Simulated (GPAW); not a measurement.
**A GW run on CdCl2 (R-3m) in GPAW, with inputs changed**

What do changed inputs do to GW on CdCl2 (R-3m)?

Program: GPAW 26.7.0. Level of theory: LDA and many-body steps on it, plane waves. Results are calculated unless marked as measured.

The database entry behind the starting cell has ideal inner coordinates that were not refined, so it need not match the best structure at ambient conditions.

## Step 1: The structure

It takes space group R-3m (No. 166, trigonal). Conventional cell: a = 3.850 Å, b = 3.850 Å, c = 17.460 Å, α = 90.00°, β = 90.00°, γ = 120.00°. Nearest to Cd lie 6 Cl at 2.66 Å. Cl has 3 Cd at 2.66 Å nearest. Farther neighbours and most contacts between anions are not listed.

Coordinates:

```
Cd Cl
1.0
     1.92500    1.11140    5.82000
    -1.92500    1.11140    5.82000
     0.00000   -2.22280    5.82000
Cd Cl
1 2
Direct
  0.00000 0.00000 0.00000
  0.25000 0.25000 0.25000
  0.75000 0.75000 0.75000
```

The cell and positions come from the Crystallography Open Database and are kept as given unless a step says otherwise.

## Step 2: Base

This step: GPAW 26.7.0; G0W0 on LDA, plane waves, PAW.

G0W0 replaces the xc potential by the self-energy, built once from these orbitals. Only a window of levels is corrected, while the sums run over the empty bands that the input names.

run.py

```python
import json
import numpy as np
from gpaw.mpi import world
from gpaw.response.g0w0 import G0W0

gw = G0W0('full.gpw',
    filename='gw',
    kpts=[0, 10],
    bands=(11, 15),
    ecut=39,
    nbands=41,
    integrate_gamma='WS',
    ppa=True)
gw.calculate()
res = {mode: {k: v for k, v in r.items() if k != 'sigma_eskwn'}
       for mode, r in gw.all_results.items()}

if world.rank == 0:
    with open('result.json', 'w') as f:
        json.dump(res, f, default=lambda x: x.tolist())
```

Command:

```bash
$ mpirun -n 4 gpaw python run.py
```

Numbers of over 12 decimals in the logs are rounded to 6 here.

Log:

```text
Using integrator: PointIntegrator
FrequencyGridDescriptor(from 0.000+0.000j to 0.000+27.211j eV, 2 points)
Nonperiodic BCs:  [False False False]
Using integrator: PointIntegrator
FrequencyGridDescriptor(from 0.000+0.000j to 0.000+27.211j eV, 2 points)
Nonperiodic BCs:  [False False False]
  ___  _ _ _
 |   || | | |
 | | || | | |
 |__ ||_____|
 |___|

BZ k-points: Symmetries present (total): 12

  [... matrices ...]
64 k-points: 4 x 4 x 4 Monkhorst-Pack grid + [1/8,1/8,1/8]
13 k-points in the irreducible part of the Brillouin zone
       k-points in crystal coordinates                weights
   0:     0.00000000    0.00000000    0.00000000          1/64
   1:     0.25000000    0.00000000   -0.25000000          6/64
   2:     0.25000000    0.00000000    0.00000000          6/64
   3:     0.25000000    0.25000000   -0.25000000          6/64
   4:     0.25000000    0.25000000    0.00000000          6/64
   5:     0.25000000    0.25000000    0.25000000          2/64
   6:     0.50000000    0.00000000    0.00000000          3/64
   7:     0.50000000    0.25000000   -0.25000000          6/64
   8:     0.50000000    0.25000000    0.00000000         12/64
   9:     0.50000000    0.25000000    0.25000000          6/64
          ...
  12:     0.50000000    0.50000000    0.50000000          1/64

Distributing spins, k-points and bands (1 x 2 x 4) over 4 processes
Number of blocks: 1

Quasi particle states:
k-points (IBZ indices): [0, 10]
Band range: (11, 15)
  [... matrices ...]
Computational parameters:
Plane wave cut-off: 39 eV
Number of bands: 41
Coulomb cutoff: None
Broadening: 0.1 eV

fxc modes: GW
Kernel: RPA
Using Godby-Needs plasmon-pole approximation:
  Fitting energy: i*E0, E0 = 1.000 Hartree
Summing all q:

Calculating screened Coulomb potential
No Coulomb truncation
FrequencyGridDescriptor(from 0.000+0.000j to 0.000+27.211j eV, 2 points)
Removing empty qpoint cache files...

Calculating chi0 body with:
    Ground state adapter containing:
    Number of spins: 1
    Number of kpoints: 64
    Number of irreducible kpoints: 13
    Number of completely occupied states: 13
    Number of partially occupied states: 13
    Occupied states memory: 6.5 M / cpu

    Linear response parametrization:
    q_c: [0.0, 0.0, 0.0]
    Number of frequency points: 2
    Planewave cutoff: 39.0
    Number of bands: 41
    Number of planewaves: 35
    Broadening (eta): 1e-06
    comm.size: 4
    kncomm.size: 4
    blockcomm.size: 1

    Memory estimate of potentially large arrays:
        chi0_wGG: 0.037384 M / cpu
Integrating chi0 body.

Symmetries of q_c:
    Direct symmetries (Uq -> q): 12
    Indirect symmetries (TUq -> q): 0
In total 12 allowed symmetries.

  [... matrices ...]
13 groups of equivalent kpoints. 79.6875% reduction.

Integral kind: response function
Integrating chi0 head and wings.

Symmetries of q_c:
    Direct symmetries (Uq -> q): 12
    Indirect symmetries (TUq -> q): 0
In total 12 allowed symmetries.

  [... matrices ...]
13 groups of equivalent kpoints. 79.6875% reduction.

Integral kind: response function wings

Calculating chi0 body with:
    Ground state adapter containing:
    Number of spins: 1
    Number of kpoints: 64
    Number of irreducible kpoints: 13
    Number of completely occupied states: 13
    Number of partially occupied states: 13
    Occupied states memory: 6.5 M / cpu

    Linear response parametrization:
[... the further q-points ...]

Results:
f:      Occupation numbers
eps:     KS-eigenvalues [eV]
vxc:     KS vxc [eV]
exx:     Exact exchange [eV]
sigma:   Self-energies [eV]
dsigma:  Self-energy derivatives
Z:       Renormalization factors
qp:      QP-energies [eV]

k-point 0 (0): (0.000, 0.000, 0.000)                GW
band       f     eps     vxc     exx   sigma  dsigma       Z      qp
                                                                   GW
  11   1.000   0.936 -19.148 -23.106   3.223  -0.248   0.801   0.347
  12   1.000   0.939 -17.408 -21.298   3.285  -0.257   0.795   0.457
  13   0.000   4.234 -14.026  -9.451  -2.609  -0.188   0.842   5.889
  14   0.000   6.963 -10.472  -5.608  -3.032  -0.180   0.847   8.515

k-point 1 (10): (0.500, 0.500, 0.000)                GW
band       f     eps     vxc     exx   sigma  dsigma       Z      qp
                                                                   GW
  11   1.000   1.071 -19.135 -23.038   3.203  -0.247   0.802   0.510
  12   1.000   1.163 -18.874 -22.845   3.274  -0.250   0.800   0.605
  13   0.000   5.248 -14.222  -9.198  -2.608  -0.192   0.839   7.274
  14   0.000   7.369 -11.006  -6.075  -3.030  -0.181   0.847   8.978
```

Wall time 26 s (4 MPI ranks of Arm Neoverse V1, shared host); peak memory 1.7 GiB; 1.7 min of CPU time.

This step gave:

| Property | Result |
| --- | --- |
| G0W0 gap on the points computed | 5.283 eV |
| least direct G0W0 gap on the computed points | 5.432 eV |
| Z at the valence top | 0.8001 |
| Z at the conduction bottom | 0.8416 |
| starting gap on the mesh | 3.071 eV |
| k of the valence top | 0.5, 0.5, 0 |
| k of the conduction bottom | 0, 0, 0 |

The gap on the mesh goes from 3.07 eV to 5.28 eV, a correction of +2.21 eV.

## Step 3: Treatment of q = 0

Edit run.py of step 2 so:

```diff
@@ -9,5 +9,5 @@
     bands=(11, 15),
-    ecut=39,
-    nbands=41,
-    integrate_gamma='WS',
+    ecut=52,
+    nbands=63,
+    integrate_gamma='sphere',
     ppa=True)
```

Command:

```bash
$ mpirun -n 4 gpaw python run.py
```

Log:

```text
Using integrator: PointIntegrator
FrequencyGridDescriptor(from 0.000+0.000j to 0.000+27.211j eV, 2 points)
Nonperiodic BCs:  [False False False]
Using integrator: PointIntegrator
FrequencyGridDescriptor(from 0.000+0.000j to 0.000+27.211j eV, 2 points)
Nonperiodic BCs:  [False False False]
  ___  _ _ _
 |   || | | |
 | | || | | |
 |__ ||_____|
 |___|

BZ k-points: Symmetries present (total): 12

  [... matrices ...]
64 k-points: 4 x 4 x 4 Monkhorst-Pack grid + [1/8,1/8,1/8]
13 k-points in the irreducible part of the Brillouin zone
       k-points in crystal coordinates                weights
   0:     0.00000000    0.00000000    0.00000000          1/64
   1:     0.25000000    0.00000000   -0.25000000          6/64
   2:     0.25000000    0.00000000    0.00000000          6/64
[...]
9:     0.50000000    0.25000000    0.25000000          6/64
          ...
  12:     0.50000000    0.50000000    0.50000000          1/64

Distributing spins, k-points and bands (1 x 2 x 4) over 4 processes
Number of blocks: 1

Quasi particle states:
k-points (IBZ indices): [0, 10]
Band range: (11, 15)
  [... matrices ...]
Computational parameters:
Plane wave cut-off: 52 eV
Number of bands: 63
Coulomb cutoff: None
Broadening: 0.1 eV

fxc modes: GW
Kernel: RPA
Using Godby-Needs plasmon-pole approximation:
  Fitting energy: i*E0, E0 = 1.000 Hartree
Summing all q:

Calculating screened Coulomb potential
No Coulomb truncation
FrequencyGridDescriptor(from 0.000+0.000j to 0.000+27.211j eV, 2 points)
Removing empty qpoint cache files...

Calculating chi0 body with:
    Ground state adapter containing:
    Number of spins: 1
    Number of kpoints: 64
    Number of irreducible kpoints: 13
    Number of completely occupied states: 13
    Number of partially occupied states: 13
[...]
Number of frequency points: 2
    Planewave cutoff: 52.0
    Number of bands: 63
    Number of planewaves: 61
    Broadening (eta): 1e-06
    comm.size: 4
    kncomm.size: 4
    blockcomm.size: 1

    Memory estimate of potentially large arrays:
        chi0_wGG: 0.113556 M / cpu
Integrating chi0 body.

Symmetries of q_c:
    Direct symmetries (Uq -> q): 12
    Indirect symmetries (TUq -> q): 0
In total 12 allowed symmetries.

  [... matrices ...]
13 groups of equivalent kpoints. 79.6875% reduction.

Integral kind: response function
Integrating chi0 head and wings.

Symmetries of q_c:
    Direct symmetries (Uq -> q): 12
    Indirect symmetries (TUq -> q): 0
In total 12 allowed symmetries.

  [... matrices ...]
13 groups of equivalent kpoints. 79.6875% reduction.

Integral kind: response function wings

Calculating chi0 body with:
    Ground state adapter containing:
    Number of spins: 1
    Number of kpoints: 64
    Number of irreducible kpoints: 13
    Number of completely occupied states: 13
    Number of partially occupied states: 13
    Occupied states memory: 6.5 M / cpu

    Linear response parametrization:
[... the further q-points ...]

Results:
f:      Occupation numbers
eps:     KS-eigenvalues [eV]
vxc:     KS vxc [eV]
exx:     Exact exchange [eV]
sigma:   Self-energies [eV]
dsigma:  Self-energy derivatives
Z:       Renormalization factors
qp:      QP-energies [eV]

k-point 0 (0): (0.000, 0.000, 0.000)                GW
band       f     eps     vxc     exx   sigma  dsigma       Z      qp
                                                                   GW
  11   1.000   0.936 -19.148 -23.106   3.090  -0.250   0.800   0.242
  12   1.000   0.939 -17.408 -21.298   3.053  -0.258   0.795   0.273
  13   0.000   4.234 -14.026  -9.451  -2.870  -0.192   0.839   5.665
[...]
k-point 1 (10): (0.500, 0.500, 0.000)                GW
band       f     eps     vxc     exx   sigma  dsigma       Z      qp
                                                                   GW
[...]
13   0.000   5.248 -14.222  -9.198  -2.925  -0.195   0.837   7.005
  14   0.000   7.369 -11.006  -6.075  -3.312  -0.185   0.844   8.734
```

Wall time 41 s (4 MPI ranks); peak memory 1.7 GiB.

Numbers from this step:

```yaml
g0w0_gap_on_the_points_computed: 5.193 eV
least_direct_g0w0_gap_on_the_computed_points: 5.392 eV
z_at_the_valence_top: 0.7991
z_at_the_conduction_bottom: 0.8390
starting_gap_on_the_mesh: 3.071 eV
k_of_the_valence_top: 0.5, 0.5, 0
k_of_the_conduction_bottom: 0, 0, 0
```

Against G0W0 in GPAW (4×4×4 mesh, 41 bands, screening to 39 eV, Godby-Needs plasmon pole), the gap moves by −0.090 eV.

## Step 4: Point outside the list

Edit run.py of step 3 so:

```diff
@@ -7,3 +7,3 @@
     filename='gw',
-    kpts=[0, 10],
+    kpts=[18],
     bands=(11, 15),
@@ -11,3 +11,3 @@
     nbands=63,
-    integrate_gamma='sphere',
+    integrate_gamma='WS',
     ppa=True)
```

Command:

```bash
$ mpirun -n 4 gpaw python run.py
```

Log:

```text
Using integrator: PointIntegrator
FrequencyGridDescriptor(from 0.000+0.000j to 0.000+27.211j eV, 2 points)
Nonperiodic BCs:  [False False False]
Using integrator: PointIntegrator
FrequencyGridDescriptor(from 0.000+0.000j to 0.000+27.211j eV, 2 points)
Nonperiodic BCs:  [False False False]
  ___  _ _ _
 |   || | | |
 | | || | | |
 |__ ||_____|
 |___|

--- the script ended with ---
IndexError: index 18 is out of bounds for axis 0 with size 13
```

Wall time 12 s (4 MPI ranks); peak memory 0.69 GiB.

The run stopped with an error after 12 s.

The program's words: IndexError: index 18 is out of bounds for axis 0 with size 13

The fault put into this input: point outside the list.

## Step 5: The runs together

Times are wall times on 4 MPI ranks of Arm Neoverse V1, shared host, good to a factor of about two.

```csv
run,mesh,bands,screening cutoff (eV),DFT gap (eV),gap on the mesh (eV),direct (eV),time
base,4×4×4,41,39,3.071,5.283,5.432,26 s
treatment of q = 0,4×4×4,63,52,3.071,5.193,5.392,41 s
```

## Step 6: What came out

```
base               : 5.283 eV
treatment of q = 0 : 5.193 eV
known limits       : not at the basis limit; d shell near the gap, gap tends to lie low; no spin-orbit coupling
```

**Reading.** Treatment of q = 0: −0.090 eV against base (keys changed: ecut_chi, nbands and integrate_gamma; the shift is their joint effect). Bands and cutoff are finite, so the gap is not at the basis limit. The miss can reach some tenths of an eV and take either sign; the mesh is an error of its own. These stock PAW sets were not made for GW. In the G0W0 runs levels were corrected at 2 k points alone, so a gap called «on the mesh» is the least over those, and an edge elsewhere would be missed. A d shell, filled or nearly so, lies near the gap. One-shot GW converges very slowly in bands there, not always from below, and on a semilocal start the gap tends to come out low; starts rich in exact exchange can overshoot instead. The many-body steps are scalar-relativistic: spin-orbit coupling is not in them.

[Paths, hosts, dates, memory and timing lines, banners, echoed tables and standing remarks are left out of the program output.]

[Logs are printed without paths, hosts, clocks, repeated set-up lines and the standing remarks that a program may print on its own settings, such as how far it seeks lower states.]

[Runs of the session that timed out or met a known fault of the program may be left out.]

[Hosts, paths, dates, database ids (printed as entryN), source tags and the programs' standing remarks are cut or masked in the printed files.]
